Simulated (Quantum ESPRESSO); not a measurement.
# VO2: which magnetic order is lowest

Aim: find out which collinear order of VO2 costs least.

Program: Quantum ESPRESSO 7.5. Level of theory: LDA with U = 2.56 eV on V d (ortho-atomic projectors); plane waves with GBRV 1.5 LDA potentials, no spin-orbit coupling. Results are calculated unless marked as measured.

The database entry behind the starting cell differs from later determinations by our own check (a about 0.6 % short), so it need not match the best structure at ambient conditions.

**1. Set-up**

It takes space group P4_2/mnm (No. 136, tetragonal). The conventional cell has a = 4.530 Å, b = 4.530 Å, c = 2.869 Å, α = 90.00°, β = 90.00°, γ = 90.00°. Nearest to V lie 6 O at 1.90 to 1.95 Å. O has 3 V at 1.90 to 1.95 Å nearest. Farther neighbours and most contacts between anions are not listed.

The cell comes from the Crystallography Open Database.

**2. Run 1 (ferro ++)**

The signs are those of the starting moments on the seeded atoms, the atoms that are given a moment.

Input file pw.in:

```
&CONTROL
  calculation = 'scf'
  prefix = 'pwscf'
  outdir = './tmp'
  pseudo_dir = './pseudo'
  disk_io = 'nowf'
  tprnfor = .true.
  tstress = .true.
/
&SYSTEM
  ibrav = 0
  nat = 6
  ntyp = 2
  ecutwfc = 40
  ecutrho = 280
  nbnd = 37
  occupations = 'smearing'
  smearing = 'fd'
  degauss = 0.00734986
  nspin = 2
  starting_magnetization(1) = 0.1538
  starting_magnetization(2) = 0
/
&ELECTRONS
  conv_thr = 1.2d-08
  electron_maxstep = 150
  mixing_beta = 0.3
/
ATOMIC_SPECIES
V      50.9415 v_lda_v1.4.uspp.F.UPF
O      15.9990 o_lda_v1.2.uspp.F.UPF
CELL_PARAMETERS angstrom
   4.5300000000    0.0000000000    0.0000000000
   0.0000000000    4.5300000000    0.0000000000
   0.0000000000    0.0000000000    2.8690000000
ATOMIC_POSITIONS crystal
V       0.0000000000    0.0000000000    0.0000000000
V       0.5000000000    0.5000000000    0.5000000000
O       0.3050000000    0.3050000000    0.0000000000
O       0.1950000000    0.8050000000    0.5000000000
O       0.6950000000    0.6950000000    0.0000000000
O       0.8050000000    0.1950000000    0.5000000000
K_POINTS automatic
8 8 8 0 0 0
HUBBARD {ortho-atomic}
U V-3d 2.5600
```

Launch:

```bash
$ OMP_NUM_THREADS=1 mpirun -n 2 pw.x -nk 2 -in pw.in > pw.out
```

What it wrote:

```text
Program PWSCF v.7.5 starts

     Message from routine setup:
     using ibrav=0 with symmetry is DISCOURAGED, use correct ibrav instead

     K-points division:     npool     =       2
     Subspace diagonalization in iterative solution of the eigenvalue problem:

     G-vector sticks info
     --------------------
     sticks:   dense  smooth     PW     G-vecs:    dense   smooth      PW
     Sum        1617     941    293                31373    13593    2409

     Using Slab Decomposition

     bravais-lattice index     =            0
     lattice parameter (alat)  =       8.5605  a.u.
     unit-cell volume          =     397.3046 (a.u.)^3
     number of atoms/cell      =            6
     number of atomic types    =            2
     number of electrons       =        50.00
     number of Kohn-Sham states=           37
     kinetic-energy cutoff     =      40.0000  Ry
     charge density cutoff     =     280.0000  Ry
     scf convergence threshold =      1.2E-08
     mixing beta               =       0.3000
     number of iterations used =            8  plain     mixing
     Exchange-correlation= SLA  PZ   NOGX NOGC
                           (   1   1   0   0   0   0   0)
     Hubbard projectors: ortho-atomic
     Hubbard parameters of DFT+U (Dudarev formulation) in eV:
     U(V-3d) =  2.5600

     Internal variables: lda_plus_u =T, lda_plus_u_kind = 0

     Internal variables: orbital_resolved =F, hub_pot_fix =F, apply_U = F

     celldm(1)=   8.560459  celldm(2)=   0.000000  celldm(3)=   0.000000
     celldm(4)=   0.000000  celldm(5)=   0.000000  celldm(6)=   0.000000

     crystal axes: (cart. coord. in units of alat)
               a(1) = (   1.000000   0.000000   0.000000 )
               a(2) = (   0.000000   1.000000   0.000000 )
               a(3) = (   0.000000   0.000000   0.633333 )

     reciprocal axes: (cart. coord. in units 2 pi/alat)
               b(1) = (  1.000000  0.000000  0.000000 )
               b(2) = (  0.000000  1.000000  0.000000 )
               b(3) = (  0.000000  0.000000  1.578947 )

     PseudoPot. # 1 for V  read from file:
     v_lda_v1.4.uspp.F.UPF
     Pseudo is Ultrasoft + core correction, Zval = 13.0
     Generated by new atomic code, or converted to UPF format
     Using radial grid of  853 points,  6 beta functions with:
                l(1) =   0
                l(2) =   0
                l(3) =   1
                l(4) =   1
                l(5) =   2
                l(6) =   2
     Q(r) pseudized with  8 coefficients,  rinner =    1.100   1.100   1.100
                                                       1.100   1.100

     PseudoPot. # 2 for O  read from file:
     o_lda_v1.2.uspp.F.UPF
     Pseudo is Ultrasoft + core correction, Zval =  6.0
     Generated by new atomic code, or converted to UPF format
     Using radial grid of  737 points,  5 beta functions with:
                l(1) =   0
                l(2) =   0
                l(3) =   1
                l(4) =   1
                l(5) =   2
     Q(r) pseudized with  8 coefficients,  rinner =    0.900   0.900   0.900
                                                       0.900   0.900

     atomic species   valence    mass     pseudopotential
     V                13.00    50.94150     V ( 1.00)
     O                 6.00    15.99900     O ( 1.00)

     Starting magnetic structure
     atomic species   magnetization
     V               0.154
     O               0.000

     16 Sym. Ops., with inversion, found ( 8 have fractional translation)

   Cartesian axes

     site n.     atom                  positions (alat units)
         1        V      tau(   1) = (   0.0000000   0.0000000   0.0000000  )
         2        V      tau(   2) = (   0.5000000   0.5000000   0.3166667  )
         3        O      tau(   3) = (   0.3050000   0.3050000   0.0000000  )
         4        O      tau(   4) = (   0.1950000   0.8050000   0.3166667  )
         5        O      tau(   5) = (   0.6950000   0.6950000   0.0000000  )
         6        O      tau(   6) = (   0.8050000   0.1950000   0.3166667  )

     number of k points=    75  Fermi-Dirac smearing, width (Ry)=  0.0073
                       cart. coord. in units 2pi/alat
        k(    1) = (   0.0000000   0.0000000   0.0000000), wk =   0.0019531
        k(    2) = (   0.0000000   0.0000000   0.1973684), wk =   0.0039062
        k(    3) = (   0.0000000   0.0000000   0.3947368), wk =   0.0039062
        k(    4) = (   0.0000000   0.0000000   0.5921053), wk =   0.0039062
        k(    5) = (   0.0000000   0.0000000  -0.7894737), wk =   0.0019531
        [... 70 further k-points ...]

     Dense  grid:    31373 G-vectors     FFT dimensions: (  48,  48,  30)

     Smooth grid:    13593 G-vectors     FFT dimensions: (  36,  36,  24)

     Check: negative core charge=   -0.000004
     Generating pointlists ...
     new r_m :   0.1732 (alat units)  1.4828 (a.u.) for type    1
     new r_m :   0.1732 (alat units)  1.4828 (a.u.) for type    2

     Initial potential from superposition of free atoms

     starting charge      49.9979, renormalised to      50.0000

     negative rho (up, down):  1.016E-03 7.406E-04

     STARTING HUBBARD OCCUPATIONS:

     =================== HUBBARD OCCUPATIONS ===================
     ------------------------ ATOM    1 ------------------------
     Tr[ns(  1)] (up, down, total) =   3.00000  0.00000  3.00000
     Atomic magnetic moment for atom   1 =   3.00000
     [... lines left out ...]
     ------------------------ ATOM    2 ------------------------
     Tr[ns(  2)] (up, down, total) =   3.00000  0.00000  3.00000
     Atomic magnetic moment for atom   2 =   3.00000
     [... lines left out ...]
     Number of occupied Hubbard levels =    6.0000

     Atomic wfc used for Hubbard projectors are orthogonalized

     Starting wfcs are   36 randomized atomic wfcs +    1 random wfcs

     Self-consistent Calculation

     iteration #  1     ecut=    40.00 Ry     beta= 0.30
     Davidson diagonalization with overlap
     ethr =  1.00E-02,  avg # of iterations =  5.6

     =================== HUBBARD OCCUPATIONS ===================
     ------------------------ ATOM    1 ------------------------
     Tr[ns(  1)] (up, down, total) =   1.69035  0.53012  2.22047
     Atomic magnetic moment for atom   1 =   1.16023
     [... lines left out ...]
     ------------------------ ATOM    2 ------------------------
     Tr[ns(  2)] (up, down, total) =   1.69035  0.53012  2.22047
     Atomic magnetic moment for atom   2 =   1.16023
     [... lines left out ...]
     Number of occupied Hubbard levels =    4.4409

     negative rho (up, down):  1.082E-03 1.296E-03

     total energy              =    -418.79233267 Ry
     estimated scf accuracy    <       2.77288187 Ry

     total magnetization       =     2.00 Bohr mag/cell
     absolute magnetization    =     2.56 Bohr mag/cell

     iteration #  2     ecut=    40.00 Ry     beta= 0.30
     Davidson diagonalization with overlap
     ethr =  5.55E-03,  avg # of iterations =  2.1

     negative rho (up, down):  8.153E-04 1.427E-03

     total energy              =    -419.27856372 Ry
     estimated scf accuracy    <       0.68249532 Ry

     total magnetization       =     2.01 Bohr mag/cell
     absolute magnetization    =     3.54 Bohr mag/cell

     iteration #  3     ecut=    40.00 Ry     beta= 0.30
     Davidson diagonalization with overlap
     ethr =  1.36E-03,  avg # of iterations =  1.4

     negative rho (up, down):  6.802E-04 1.792E-03

     total energy              =    -419.39044454 Ry
     estimated scf accuracy    <       0.10341470 Ry

     total magnetization       =     2.00 Bohr mag/cell
     absolute magnetization    =     2.80 Bohr mag/cell

     [... further iterations left out ...]

     iteration # 17     ecut=    40.00 Ry     beta= 0.30
     Davidson diagonalization with overlap
     ethr =  1.43E-09,  avg # of iterations =  1.5

     negative rho (up, down):  4.505E-04 2.177E-03

     total energy              =    -419.41520344 Ry
     estimated scf accuracy    <       0.00000019 Ry

     total magnetization       =     2.00 Bohr mag/cell
     absolute magnetization    =     2.86 Bohr mag/cell

     iteration # 18     ecut=    40.00 Ry     beta= 0.30
     Davidson diagonalization with overlap
     ethr =  3.88E-10,  avg # of iterations =  2.1

     negative rho (up, down):  4.502E-04 2.177E-03

     total energy              =    -419.41520400 Ry
     estimated scf accuracy    <       0.00000010 Ry

     total magnetization       =     2.00 Bohr mag/cell
     absolute magnetization    =     2.86 Bohr mag/cell

     iteration # 19     ecut=    40.00 Ry     beta= 0.30
     Davidson diagonalization with overlap
     ethr =  2.01E-10,  avg # of iterations =  1.5

     negative rho (up, down):  4.498E-04 2.177E-03

     total energy              =    -419.41520426 Ry
     estimated scf accuracy    <       0.00000002 Ry

     total magnetization       =     2.00 Bohr mag/cell
     absolute magnetization    =     2.86 Bohr mag/cell

     iteration # 20     ecut=    40.00 Ry     beta= 0.30
     Davidson diagonalization with overlap
     ethr =  4.41E-11,  avg # of iterations =  2.0

     negative rho (up, down):  4.498E-04 2.177E-03

     Magnetic moment per site  (integrated on atomic sphere of radius R)
     atom   1 (R=0.173)  charge=  9.4500  magn=  0.9137
     atom   2 (R=0.173)  charge=  9.4500  magn=  0.9137
     atom   3 (R=0.173)  charge=  5.2759  magn= -0.0990
     atom   4 (R=0.173)  charge=  5.2759  magn= -0.0990
     atom   5 (R=0.173)  charge=  5.2759  magn= -0.0990
     atom   6 (R=0.173)  charge=  5.2759  magn= -0.0990

     End of self-consistent calculation

     =================== HUBBARD OCCUPATIONS ===================
     ------------------------ ATOM    1 ------------------------
     Tr[ns(  1)] (up, down, total) =   2.23957  1.00996  3.24953
     Atomic magnetic moment for atom   1 =   1.22961
     [... lines left out ...]
     ------------------------ ATOM    2 ------------------------
     Tr[ns(  2)] (up, down, total) =   2.23957  1.00996  3.24953
     Atomic magnetic moment for atom   2 =   1.22961
     [... lines left out ...]
     Number of occupied Hubbard levels =    6.4991

     Number of k-points >= 100: set verbosity='high' to print the bands.

     the Fermi energy is    10.6211 ev

!    total energy              =    -419.41520432 Ry
     estimated scf accuracy    <          1.9E-09 Ry
     smearing contrib. (-TS)   =      -0.00903218 Ry
     internal energy E=F+TS    =    -419.40617214 Ry

     The total energy is F=E-TS. E is the sum of the following terms:
     one-electron contribution =    -160.08728737 Ry
     hartree contribution      =     104.30308215 Ry
     xc contribution           =     -67.36609089 Ry
     ewald contribution        =    -296.62280620 Ry
     Hubbard energy            =       0.36693017 Ry

     total magnetization       =     2.00 Bohr mag/cell
     absolute magnetization    =     2.86 Bohr mag/cell

     convergence has been achieved in  20 iterations

     negative rho (up, down):  4.498E-04 2.177E-03

     Forces acting on atoms (cartesian axes, Ry/au):

     atom    1 type  1   force =     0.00000000    0.00000000    0.00000000
     atom    2 type  1   force =     0.00000000    0.00000000   -0.00000000
     atom    3 type  2   force =    -0.01354984   -0.01354984   -0.00000000
     atom    4 type  2   force =     0.01354984   -0.01354984    0.00000000
     atom    5 type  2   force =     0.01354984    0.01354984   -0.00000000
     atom    6 type  2   force =    -0.01354984    0.01354984    0.00000000

     Total force =     0.038325     Total SCF correction =     0.000011

     Computing stress (Cartesian axis) and pressure

     negative rho (up, down):  4.498E-04 2.177E-03
          total   stress  (Ry/bohr**3)                   (kbar)     P=      -64.63
  -0.00041744   0.00000000   0.00000000          -61.41        0.00        0.00
   0.00000000  -0.00041744   0.00000000            0.00      -61.41        0.00
   0.00000000   0.00000000  -0.00048310            0.00        0.00      -71.07

=------------------------------------------------------------------------------=
   JOB DONE.
=------------------------------------------------------------------------------=
```

Wall time 1.9 min (2 MPI ranks of Intel Xeon Platinum 8488C (Sapphire Rapids), shared host); peak memory 0.46 GiB; 3.9 min of CPU time.

Spin moment in the atom's sphere by atom:

```tsv
atom	spin moment in the atom's sphere (μB)
V1	0.914
V2	0.914
O3	-0.099
O4	-0.099
O5	-0.099
O6	-0.099
```

Numbers from this step:

| Property | Result |
| --- | --- |
| smearing term TS | 0.1229 eV |
| pressure | -6.463 GPa |
| magnetization | 2 μB |
| absolute magnetization | 2.858 μB |
| final state | ferromagnetic |

(Continued in part 2 of 3.)

[Logs and program files are shortened in this print: banners, set-up blocks, solver, clock and traceback lines can be left out without a mark of their own.]

[Logs are printed without paths, hosts, clocks, repeated set-up lines and the standing remarks that a program may print on its own settings, such as how far it seeks lower states.]

[Hosts, paths, dates, database ids (printed as entryN), source tags and the programs' standing remarks are cut or masked in the printed files.]

[Where a cell is said to come from a database of computed structures, the database is the Materials Project.]
